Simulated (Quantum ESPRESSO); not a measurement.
# GaAs: pressure against volume, fitted and tested on a withheld row

System: GaAs, 1 Ga and 1 As in the cell, space group F-43m. From the study “GaAs (F-43m): how pressure shifts the optical phonon”.

Method: DFT LDA, scalar-relativistic, plane waves, GBRV ultrasoft pseudopotentials (Quantum ESPRESSO 7.5). Settings shared by all rows: cutoff 50 Ry, 10×10×10 k-mesh, fixed occupations, SCF threshold 1.00e-12 Ry.

Each row is one run; the cell is scaled evenly and the fractional positions agree within 0.0002.

Results; the value marked ? is withheld (times on 4 MPI ranks of Arm Neoverse V2, shared host):

```tsv
volume (Å³/atom)	pressure (GPa)	time
20.741	5.301	11 s
21.403	2.411	12 s
22.065	-0.032	11 s
22.727	?	12 s
23.389	-3.830	13 s
```

Q: Choose a law, fit it, and give the withheld pressure (volume = 22.727 Å³/atom).

**Law.** The bulk modulus is B = −dP/d ln V, and it changes with volume, so the pressure is fitted as a parabola in u = ln(V/22.065). In symbols, P = c0 + c1 u + c2 u², with pressure in GPa.

**Fit.** Least squares on 4 rows gives c0 = -0.038601, c1 = -75.3226 and c2 = 176.413.

```tsv
volume (Å³/atom)	u	computed	fit	computed − fit
20.741	-0.06188	5.301	5.2979	0.0031
21.403	-0.030462	2.411	2.4195	-0.0085
22.065	0	-0.032	-0.0386	0.0066
23.389	0.058273	-3.830	-3.8288	-0.0012
```

At V = 22.065, where u = 0, the slope gives B = −dP/d ln V = 75.3 GPa. The fit crosses zero pressure at u = -5.1e-4, V = 22.05 Å³/atom.

**Prediction.** At volume = 22.727 Å³/atom, u = 0.029561, so the law predicts -2.1111 GPa. The computed value is -2.091 GPa, 0.0201 above the prediction (0.9 % of it). The row lies between fitted rows, so this is an interpolation.

[Host names and launcher messages were left out of these logs when they were recorded.]

[Logs are printed without paths, hosts, clocks, repeated set-up lines and the standing remarks that a program may print on its own settings, such as how far it seeks lower states.]

[Hosts, paths, dates, database ids (printed as entryN), source tags and the programs' standing remarks are cut or masked in the printed files.]
